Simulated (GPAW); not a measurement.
**Quasiparticle gap of AlHO2 (Pmn2_1) in GPAW**

Wanted: ground state, empty states, screening and self-energy for AlHO2 (Pmn2_1).

Method: LDA and many-body steps on it, plane waves, in GPAW 26.7.0.

**1. Starting point**

It takes space group Pmn2_1 (No. 31, orthorhombic). Conventional cell: a = 2.832 Å, b = 4.224 Å, c = 4.712 Å, α = 90.00°, β = 90.00°, γ = 90.00°. Nearest to Al lie 6 O at 1.86 to 2.03 Å. Nearest to H lie 1 O at 1.05 Å. O has 1 H at 1.50 Å and 3 Al at 1.86 to 1.88 Å nearest. Nearest to O lie 1 H at 1.05 Å and 3 Al at 1.96 to 2.03 Å. Farther neighbours and most contacts between anions are not listed.

The cell and positions come from the Crystallography Open Database and are kept as given unless a step says otherwise.

**2. Ground state**

This step: GPAW 26.7.0; DFT, LDA, plane waves, PAW.

The ground-state density comes first.

run.py reads:

```python
import json
import numpy as np
from gpaw.mpi import world
from ase import Atoms
from gpaw import GPAW, PW, FermiDirac

atoms = Atoms(['Al', 'Al', 'H', 'H', 'O', 'O', 'O', 'O'],
    cell=[[2.8320300000, 0.0000000000, 0.0000000000],
      [0.0000000000, 4.2241700000, 0.0000000000],
      [0.0000000000, 0.0000000000, 4.7124700000]],
    scaled_positions=[[0.0000000000, 0.7251000000, 0.0000000000],
      [0.5000000000, 0.2749000000, 0.5000000000],
      [0.0000000000, 0.8002000000, 0.4834000000],
      [0.5000000000, 0.1998000000, 0.9834000000],
      [0.0000000000, 0.5013000000, 0.6560000000],
      [0.5000000000, 0.4987000000, 0.1560000000],
      [0.0000000000, 0.0008000000, 0.3530000000],
      [0.5000000000, 0.9992000000, 0.8530000000]],
    pbc=(True, True, True))
calc = GPAW(mode=PW(600),
    xc='LDA',
    kpts={'size': (8, 6, 6), 'gamma': True},
    occupations=FermiDirac(0.001),
    nbands=-10,
    convergence={'density': 1e-6, 'bands': -3},
    maxiter=100,
    txt='gs.txt')
atoms.calc = calc
res = {'energy': atoms.get_potential_energy()}
kpts = calc.get_ibz_k_points()
res['kpts'] = kpts
res['eigenvalues'] = [calc.get_eigenvalues(kpt=k) for k in range(len(kpts))]
res['n_electrons'] = calc.get_number_of_electrons()
calc.write('gs.gpw')

if world.rank == 0:
    with open('result.json', 'w') as f:
        json.dump(res, f, default=lambda x: x.tolist())
```

On the command line:

```bash
$ mpirun -n 4 gpaw python run.py
```

Numbers of over 12 decimals in the logs are rounded to 6 here.

What it wrote:

```text
__  _  _
 | _ |_)|_||  |
 |__||  | ||/\| - 26.7.0

Input parameters:
  mode=PW(ecut=600.0),
  convergence={'density': 1e-06, 'bands': -3},
  kpts=MonkhorstPack(size=(8, 6, 6), gamma=True),
  maxiter=100,
  nbands=-10,
  occupations=Occupations(name='fermi-dirac', width=0.001, fixmagmom=False),
  xc=XC(name='LDA')
  [... matrices ...]
Diagonalizing LCAO Hamiltonian
Converting LCAO to pw mode
    .------.
   /|  O   |
  / |      |
 *  |H     |
 | O|      |
 |  |Al    |
 |  .------.
 O /l O   /
 |/      /
 *------*

Atoms  # Å, Bohr magnetons
|   | symbol |        x |        y |        z |    initial magnetic moments |
| 0 |     Al | 0.000000 | 3.062946 | 0.000000 | ( 0.0000,  0.0000,  0.0000) |
| 1 |     Al | 1.416015 | 1.161224 | 2.356235 | ( 0.0000,  0.0000,  0.0000) |
| 2 |      H | 0.000000 | 3.380181 | 2.278008 | ( 0.0000,  0.0000,  0.0000) |
| 3 |      H | 1.416015 | 0.843989 | 4.634243 | ( 0.0000,  0.0000,  0.0000) |
| 4 |      O | 0.000000 | 2.117576 | 3.091380 | ( 0.0000,  0.0000,  0.0000) |
| 5 |      O | 1.416015 | 2.106594 | 0.735145 | ( 0.0000,  0.0000,  0.0000) |
| 6 |      O | 0.000000 | 0.003379 | 1.663502 | ( 0.0000,  0.0000,  0.0000) |
| 7 |      O | 1.416015 | 4.220791 | 4.019737 | ( 0.0000,  0.0000,  0.0000) |

Unit cell  # Å
| periodic |        x |        y |        z |  lengths |    angles |
|      yes | 2.832030 | 0.000000 | 0.000000 | 2.832030 | 90.000000 |
|      yes | 0.000000 | 4.224170 | 0.000000 | 4.224170 | 90.000000 |
|      yes | 0.000000 | 0.000000 | 4.712470 | 4.712470 | 90.000000 |

Number of symmetries: 2
Symmetry operations  # r_c * U_cc + t_c -> r_c
|   | kind |            matrix            |
| 0 |  E   |  1, 0, 0,  0, 1, 0,  0, 0, 1 |
| 1 |  σ   | -1, 0, 0,  0, 1, 0,  0, 0, 1 |

BZ-sampling:
  Number of BZ points: 288
  Number of IBZ points: 100

  Monkhorst-Pack size: [8, 6, 6]
  Monkhorst-Pack shift: [0.0625, 0.083333, 0.083333]

K-points  # in reciprocal-cell coordinates
|     |                                coordinates |     weight |
|   0 | (  0.00000000,   0.00000000,   0.00000000) | 0.00347222 |
|   1 | (  0.00000000,   0.00000000,   0.16666667) | 0.00694444 |
|   2 | (  0.00000000,   0.00000000,   0.33333333) | 0.00694444 |
|   3 | (  0.00000000,   0.00000000,   0.50000000) | 0.00347222 |
|   4 | (  0.00000000,   0.16666667,  -0.33333333) | 0.00694444 |
|   5 | (  0.00000000,   0.16666667,  -0.16666667) | 0.00694444 |
|   6 | (  0.00000000,   0.16666667,   0.00000000) | 0.00694444 |
|   7 | (  0.00000000,   0.16666667,   0.16666667) | 0.00694444 |
|   8 | (  0.00000000,   0.16666667,   0.33333333) | 0.00694444 |
|   9 | (  0.00000000,   0.16666667,   0.50000000) | 0.00694444 |
| ... |                                            |            |
|  99 | (  0.50000000,   0.50000000,   0.50000000) | 0.00347222 |

Plane wave coefficients: 1904
Cutoff: 600.0 eV

Spin-components: 1 (collinear spins)
Bands:           26
Projectors:      36
Spin-degeneracy: 2
Datatype:        complex128

  Storage: CPU
  Wave functions: 77_417_600 bytes (19_354_400 per core)
  Projectors: 89_328_000 bytes (22_332_000 per core)
  [... matrices ...]
Parallelization:
  kpt:    4
  domain: 1
  band:   1

Density:
  Valence electrons: 32.0
  Components: 1
  Grid points: [16 24 27]
  Charge: 0.0  # |e|

Potential:
  Grid points: [16 24 27]

species:
  Al:
    name:    Aluminium
    Z:       13.0
    valence: 3
    core:    10
    charge:  0.0  # [|e|]
    compensation charges:
      type: gauss
      rc: 0.34  # [Å]
      lmax: 2
    cutoffs:
      filter: 1.91  # [Å]
      core: 2.36  # [Å]
    projectors
    | kind |    occ | energy [eV] | rcut [Å] |
    |   3s |  2.000 |      -7.830 |    1.085 |
    |   3p |  1.000 |      -2.783 |    1.085 |
    |    s |        |      19.382 |    1.085 |
    |    p |        |      24.428 |    1.085 |
    |    d |        |       0.000 |    1.085 |

    Using partial waves for Al as LCAO basis

  H:
    name:    Hydrogen
    Z:       1.0
    valence: 1
    core:    0
    charge:  0.0  # [|e|]
    compensation charges:
      type: gauss
      rc: 0.15  # [Å]
      lmax: 2
    cutoffs:
      filter: 0.85  # [Å]
      core: 0.53  # [Å]
    projectors
    | kind |    occ | energy [eV] | rcut [Å] |
    |   1s |  1.000 |      -6.353 |    0.476 |
    |    s |        |      20.858 |    0.476 |
    |    p |        |       0.000 |    0.476 |

    Using partial waves for H as LCAO basis

  O:
    name:    Oxygen
    Z:       8.0
    valence: 6
    core:    2
    charge:  0.0  # [|e|]
    compensation charges:
      type: gauss
      rc: 0.21  # [Å]
      lmax: 2
    cutoffs:
      filter: 1.17  # [Å]
      core: 0.83  # [Å]
    projectors
    | kind |    occ | energy [eV] | rcut [Å] |
    |   2s |  2.000 |     -23.752 |    0.688 |
    |   2p |  4.000 |      -9.195 |    0.598 |
    |    s |        |       3.459 |    0.688 |
    |    p |        |      18.016 |    0.598 |
    |    d |        |       0.000 |    0.619 |

    Using partial waves for O as LCAO basis

Reference energy: -21292.732805  # eV

eigensolver:
  PPCG
  Converge bands: -3
  niter=2

density mixing:
  MSR1-Mixer
  Pratt-step length: 0.05
  Maximum mixing coefficient: 0.75
  Old densities: 10
  SVD Regularization: 0.005
  Good broyden scale: 1.0
  Trust region scale: 1.0
  Backstep threshold: 4.0
  History deletion threshold: 6.0
  Fourier metric: weight=20.0, sigma=0.015

occupation numbers:
  Fermi-Dirac:
    width: 0.0010  # eV

poisson solver:
  ecut: 4800.0  # eV

xc functional:
  name: None

Initialization done in: 1.519 s

convergence criteria:
- Maximum integral of absolute [dens]ity change: 1e-06 electrons / valence electron
- Maximum [total energy] change in last 3 cyles: 0.0005 eV / valence electron
- Maximum integral of absolute [eigenst]ate change: 4e-08 eV^2 / valence electron
maximum number of iterations: 100

SCF iterations
|iter     |     time |      energy | eigst |  dens |
|iter:   1|  |  -62.622745 | +0.69 |       |
|iter:   2|  |  -61.537840 | -0.12 | -0.74 |
|iter:   3|  |  -58.193727 | -0.36 | -0.79 |
|iter:   4|  |  -58.175756 | -1.40 | -1.38 |
|iter:   5|  |  -58.174263 | -2.04 | -1.70 |
|iter:   6|  |  -58.174236c| -2.47 | -2.85 |
|iter:   7|  |  -58.174204c| -3.56 | -3.17 |
|iter:   8|  |  -58.174205c| -4.52 | -3.54 |
|iter:   9|  |  -58.174205c| -5.23 | -4.46 |
|iter:  10|  |  -58.174205c| -5.89 | -5.34 |
|iter:  11|  |  -58.174205c| -6.55 | -5.97 |
|iter:  12|  |  -58.174205c| -6.73 | -6.69c|
|iter:  13|  |  -58.174205c| -7.63c| -7.00c|

Converged in 13 steps
SCF loop duration: 17.782 s (1.368 s/step)
Energy contributions relative to reference atoms: (reference = -21292.732805)
  [... matrices ...]
Energy contributions:
  Kinetic:          55.637387
  Coulomb:         -52.122549
  Zero:              0.565149
  External:          0.000000
  Xc:              -62.254192
  Entropy:          -0.000000
  Spinorbit:         0.000000
  ----------------------------
  Free energy:     -58.174205
  Extrapolated:    -58.174205

dipole moment: (-22.039682, -0.000008, -5.812092)  # |e|*Ang

Fermi level: 6.398
Eigenvalues  # (at kpt = [0.000, 0.000, 0.000])
| band index |      eig [eV] | occ [0-2] |
|          0 |       -14.611 |     2.000 |
|        ... |               |           |
|          8 |         2.127 |     2.000 |
|          9 |         2.429 |     2.000 |
|         10 |         3.244 |     2.000 |
|         11 |         3.917 |     2.000 |
|         12 |         4.034 |     2.000 |
|         13 |         4.500 |     2.000 |
|         14 |         4.872 |     2.000 |
|         15 |         5.078 |     2.000 |
|         16 |        11.051 |     0.000 |
[...]
|         20 |        16.395 |     0.000 |
|         21 |        18.221 |     0.000 |
|         22 |        19.286 |     0.000 |
|         23 |        19.717 |     0.000 |
|        ... |               |           |
|         25 |        20.902 |     0.000 |

Gap: 5.972 eV
Transition (v -> c):
  (s=0, k=0, n=15, [0.00, 0.00, 0.00]) -> (s=0, k=0, n=16, [0.00, 0.00, 0.00])
No difference between direct/indirect transitions
# Writing to gs.gpw (mode='')
  [... matrices ...]
```

The job ended after 21 s (4 MPI ranks of Arm Neoverse V2, shared host; peak memory 0.78 GiB; 83 s of CPU time).

This step gave:

* total energy: -58.1742 eV
* gap: 5.972 eV
* k of the valence top: 0, 0, 0
* k of the conduction bottom: 0, 0, 0
* least direct gap: 5.972 eV

The gap is direct, at Γ.

**3. Bands along the symmetry lines**

The cheap functional maps the bands first; the places of the edges decide which points the dearer methods must see.

run.py reads:

```python
import json
import numpy as np
from gpaw.mpi import world
from gpaw import GPAW

path = [[0.000000, 0.000000, 0.000000],
    [0.062500, 0.000000, 0.000000],
    [0.125000, 0.000000, 0.000000],
    [0.187500, 0.000000, 0.000000],
    [0.250000, 0.000000, 0.000000],
    [0.312500, 0.000000, 0.000000],
    [0.375000, 0.000000, 0.000000],
    [0.437500, 0.000000, 0.000000],
    [0.500000, 0.000000, 0.000000],
    [0.500000, 0.062500, 0.000000],
    [0.500000, 0.125000, 0.000000],
    [0.500000, 0.187500, 0.000000],
    [0.500000, 0.250000, 0.000000],
    [0.500000, 0.312500, 0.000000],
    [0.500000, 0.375000, 0.000000],
    [0.500000, 0.437500, 0.000000],
    [0.500000, 0.500000, 0.000000],
    [0.437500, 0.500000, 0.000000],
    [0.375000, 0.500000, 0.000000],
    [0.312500, 0.500000, 0.000000],
    [0.250000, 0.500000, 0.000000],
    [0.187500, 0.500000, 0.000000],
    [0.125000, 0.500000, 0.000000],
    [0.062500, 0.500000, 0.000000],
    [0.000000, 0.500000, 0.000000],
    [0.000000, 0.437500, 0.000000],
    [0.000000, 0.375000, 0.000000],
    [0.000000, 0.312500, 0.000000],
    [0.000000, 0.250000, 0.000000],
    [0.000000, 0.187500, 0.000000],
    [0.000000, 0.125000, 0.000000],
    [0.000000, 0.062500, 0.000000],
    [0.000000, 0.000000, 0.000000],
    [0.000000, 0.000000, 0.062500],
    [0.000000, 0.000000, 0.125000],
    [0.000000, 0.000000, 0.187500],
    [0.000000, 0.000000, 0.250000],
    [0.000000, 0.000000, 0.312500],
    [0.000000, 0.000000, 0.375000],
    [0.000000, 0.000000, 0.437500],
    [0.000000, 0.000000, 0.500000],
    [0.062500, 0.000000, 0.500000],
    [0.125000, 0.000000, 0.500000],
    [0.187500, 0.000000, 0.500000],
    [0.250000, 0.000000, 0.500000],
    [0.312500, 0.000000, 0.500000],
    [0.375000, 0.000000, 0.500000],
    [0.437500, 0.000000, 0.500000],
    [0.500000, 0.000000, 0.500000],
    [0.500000, 0.062500, 0.500000],
    [0.500000, 0.125000, 0.500000],
    [0.500000, 0.187500, 0.500000],
    [0.500000, 0.250000, 0.500000],
    [0.500000, 0.312500, 0.500000],
    [0.500000, 0.375000, 0.500000],
    [0.500000, 0.437500, 0.500000],
    [0.500000, 0.500000, 0.500000],
    [0.437500, 0.500000, 0.500000],
    [0.375000, 0.500000, 0.500000],
    [0.312500, 0.500000, 0.500000],
    [0.250000, 0.500000, 0.500000],
    [0.187500, 0.500000, 0.500000],
    [0.125000, 0.500000, 0.500000],
    [0.062500, 0.500000, 0.500000],
    [0.000000, 0.500000, 0.500000],
    [0.000000, 0.437500, 0.500000],
    [0.000000, 0.375000, 0.500000],
    [0.000000, 0.312500, 0.500000],
    [0.000000, 0.250000, 0.500000],
    [0.000000, 0.187500, 0.500000],
    [0.000000, 0.125000, 0.500000],
    [0.000000, 0.062500, 0.500000],
    [0.000000, 0.000000, 0.500000],
    [0.500000, 0.000000, 0.000000],
    [0.500000, 0.000000, 0.062500],
    [0.500000, 0.000000, 0.125000],
    [0.500000, 0.000000, 0.187500],
    [0.500000, 0.000000, 0.250000],
    [0.500000, 0.000000, 0.312500],
    [0.500000, 0.000000, 0.375000],
    [0.500000, 0.000000, 0.437500],
    [0.500000, 0.000000, 0.500000],
    [0.000000, 0.500000, 0.000000],
    [0.000000, 0.500000, 0.062500],
    [0.000000, 0.500000, 0.125000],
    [0.000000, 0.500000, 0.187500],
    [0.000000, 0.500000, 0.250000],
    [0.000000, 0.500000, 0.312500],
    [0.000000, 0.500000, 0.375000],
    [0.000000, 0.500000, 0.437500],
    [0.000000, 0.500000, 0.500000],
    [0.500000, 0.500000, 0.000000],
    [0.500000, 0.500000, 0.062500],
    [0.500000, 0.500000, 0.125000],
    [0.500000, 0.500000, 0.187500],
    [0.500000, 0.500000, 0.250000],
    [0.500000, 0.500000, 0.312500],
    [0.500000, 0.500000, 0.375000],
    [0.500000, 0.500000, 0.437500],
    [0.500000, 0.500000, 0.500000]]
calc = GPAW('gs.gpw').fixed_density(kpts=path,
    symmetry='off',
    nbands=26,
    convergence={'bands': 22},
    txt='bands.txt')
res = {}
kpts = calc.get_ibz_k_points()
res['kpts'] = kpts
res['eigenvalues'] = [calc.get_eigenvalues(kpt=k) for k in range(len(kpts))]
res['n_electrons'] = calc.get_number_of_electrons()

if world.rank == 0:
    with open('result.json', 'w') as f:
        json.dump(res, f, default=lambda x: x.tolist())
```

On the command line:

```bash
$ mpirun -n 4 gpaw python run.py
```

What it wrote:

```text
Diagonalizing LCAO Hamiltonian
Converting LCAO to pw mode
convergence criteria:
- Maximum integral of absolute [eigenst]ate change: 4e-08 eV^2 / valence electron
maximum number of iterations: 100

SCF iterations
|iter     |     time |      energy | eigst |  dens |
|iter:   1|  |             | +0.70 |       |
|iter:   2|  |             | -0.14 |       |
|iter:   3|  |             | -0.77 |       |
[...]
|iter:  18|  |             | -6.94 |       |
|iter:  19|  |             | -7.22 |       |
|iter:  20|  |             | -7.49c|       |
SCF steps: 20
  __  _  _
 | _ |_)|_||  |
 |__||  | ||/\| - 26.7.0

Input parameters:
  mode=PW(ecut=600.0),
  convergence={'bands': 22},
  gpts=array([16, 24, 27]),
  kpts=KPoints(kpts=array([[0.    , 0.    , 0.    ],
         [0.0625, 0.    , 0.    ],
         [0.125 , 0.    , 0.    ],
         [0.1875, 0.    , 0.    ],
         [0.25  , 0.    , 0.    ],
         [0.3125, 0.    , 0.    ],
         [0.375 , 0.    , 0.    ],
[...]
[0.5   , 0.0625, 0.    ],
[...]
[0.5   , 0.1875, 0.    ],
[...]
[0.5   , 0.3125, 0.    ],
[...]
[0.    , 0.    , 0.0625],
[...]
[0.    , 0.    , 0.1875],
[...]
[0.    , 0.    , 0.3125],
[...]
[0.1875, 0.5   , 0.5   ],
[...]
[0.0625, 0.5   , 0.5   ],
[...]
[0.    , 0.1875, 0.5   ],
[...]
[0.    , 0.0625, 0.5   ],
[...]
[0.5   , 0.5   , 0.25  ],
         [0.5   , 0.5   , 0.3125],
         [0.5   , 0.5   , 0.375 ],
         [0.5   , 0.5   , 0.4375],
         [0.5   , 0.5   , 0.5   ]])),
  maxiter=100,
  nbands=26,
  occupations=Occupations(name='fermi-dirac', width=0.001, fixmagmom=False),
  parallel={},
  symmetry=Symmetry(point_group=False, time_reversal=False),
  xc=XC(name='LDA')
```

The job ended after 26 s (4 MPI ranks; peak memory 0.83 GiB).

This step gave:

```
gap                        : 5.972 eV
k of the valence top       : 0, 0, 0
k of the conduction bottom : 0, 0, 0
least direct gap           : 5.972 eV
```

The gap is 5.972 eV, as in the run before at this level.

Electronic bands along the path, in eV, zero at the top of the highest filled band:

```csv
point,band 13,band 14,band 15,band 16,band 17,band 18,band 19,band 20
Γ,-1.04,-0.58,-0.21,0.00,5.97,8.92,9.08,10.54
halfway,-2.32,-1.82,-0.51,-0.47,8.03,10.40,11.19,11.21
X,-2.30,-2.30,-1.20,-1.20,10.56,10.56,10.94,10.94
halfway,-2.31,-2.31,-0.74,-0.74,10.60,10.60,11.16,11.16
S,-1.69,-1.69,-0.62,-0.62,10.60,10.60,11.16,11.16
halfway,-1.48,-1.38,-1.16,-0.18,9.62,10.05,10.37,10.69
Y,-1.44,-0.99,-0.75,-0.08,8.21,8.63,8.92,9.02
halfway,-1.31,-1.09,-0.65,-0.07,6.99,8.85,9.28,9.34
Γ,-1.04,-0.58,-0.21,0.00,5.97,8.92,9.08,10.54
halfway,-0.95,-0.79,-0.59,-0.40,6.89,9.25,9.92,10.32
Z,-0.94,-0.94,-0.74,-0.74,8.57,8.57,10.76,10.76
halfway,-1.52,-1.52,-0.78,-0.78,9.59,9.59,11.22,11.22
U,-1.69,-1.69,-0.67,-0.67,9.73,9.73,9.96,9.96
halfway,-1.51,-1.51,-0.69,-0.69,8.95,8.95,10.15,10.15
R,-2.00,-2.00,-0.77,-0.77,9.39,9.39,9.91,9.91
halfway,-1.88,-1.88,-0.80,-0.80,9.92,9.92,10.32,10.32
T,-1.31,-1.31,-1.07,-1.07,9.35,9.35,9.63,9.63
halfway,-0.94,-0.94,-0.80,-0.80,8.65,8.65,10.84,10.84
Z,-0.94,-0.94,-0.74,-0.74,8.57,8.57,10.76,10.76
jump to X,-2.30,-2.30,-1.20,-1.20,10.56,10.56,10.94,10.94
halfway,-1.81,-1.81,-1.02,-1.02,10.29,10.29,10.59,10.59
U,-1.69,-1.69,-0.67,-0.67,9.73,9.73,9.96,9.96
jump to Y,-1.44,-0.99,-0.75,-0.08,8.21,8.63,8.92,9.02
halfway,-1.39,-1.15,-0.92,-0.47,8.67,9.11,9.23,9.27
T,-1.31,-1.31,-1.07,-1.07,9.35,9.35,9.63,9.63
jump to S,-1.69,-1.69,-0.62,-0.62,10.60,10.60,11.16,11.16
```

**4. Empty states on the mesh, 4×2×2 mesh, 77 bands**

The sums over transitions need many empty states on a uniform mesh; this step solves for them.

run.py reads:

```python
import json
import numpy as np
from gpaw.mpi import world
from gpaw import GPAW

calc = GPAW('gs.gpw').fixed_density(kpts={'size': (4, 2, 2), 'gamma': True},
    nbands=89,
    convergence={'bands': 77},
    txt='nscf.txt')
calc.write('full.gpw', mode='all')
res = {}
kpts = calc.get_ibz_k_points()
res['kpts'] = kpts
res['eigenvalues'] = [calc.get_eigenvalues(kpt=k) for k in range(len(kpts))]
res['n_electrons'] = calc.get_number_of_electrons()

if world.rank == 0:
    with open('result.json', 'w') as f:
        json.dump(res, f, default=lambda x: x.tolist())
```

On the command line:

```bash
$ mpirun -n 4 gpaw python run.py
```

What it wrote:

```text
Diagonalizing LCAO Hamiltonian
Converting LCAO to pw mode
convergence criteria:
- Maximum integral of absolute [eigenst]ate change: 4e-08 eV^2 / valence electron
maximum number of iterations: 100

SCF iterations
|iter     |     time |      energy | eigst |  dens |
|iter:   1|  |             | +3.86 |       |
|iter:   2|  |             | +2.71 |       |
|iter:   3|  |             | +1.61 |       |
[...]
|iter:  11|  |             | -6.49 |       |
|iter:  12|  |             | -7.22 |       |
|iter:  13|  |             | -7.75c|       |
SCF steps: 13
  __  _  _
 | _ |_)|_||  |
 |__||  | ||/\| - 26.7.0

Input parameters:
  mode=PW(ecut=600.0),
  convergence={'bands': 77},
  gpts=array([16, 24, 27]),
  kpts=MonkhorstPack(size=(4, 2, 2), gamma=True),
  maxiter=100,
  nbands=89,
  occupations=Occupations(name='fermi-dirac', width=0.001, fixmagmom=False),
  parallel={},
  xc=XC(name='LDA')
# Writing to full.gpw (mode='all')
  [... matrices ...]

timing:  # [seconds]
  Total: 0.034  # ━━━━━━━━━━━━━━━━━━━━━━━━━━━━━━━━━━━━━━━━━━━━━━━━━━━━━━━━━━━
```

Run time: 11 s. Hardware: 4 MPI ranks; peak memory 0.75 GiB.

Numbers from this step:

| Quantity | Value |
| --- | --- |
| gap | 5.972 eV |
| k of the valence top | 0, 0, 0 |
| k of the conduction bottom | 0, 0, 0 |
| least direct gap | 5.972 eV |
| k points computed | 12 |
| lowest point of the top converged band, above the valence top | 53.0298 eV |

On this mesh the gap is 5.972 eV.

[end of part 1 of 2]

[Paths, hosts, dates, memory and timing lines, banners, echoed tables and standing remarks are left out of the program output.]

[Logs are printed without paths, hosts, clocks, repeated set-up lines and the standing remarks that a program may print on its own settings, such as how far it seeks lower states.]

[Runs of the session that timed out or met a known fault of the program may be left out.]

[Hosts, paths, dates, database ids (printed as entryN), source tags and the programs' standing remarks are cut or masked in the printed files.]
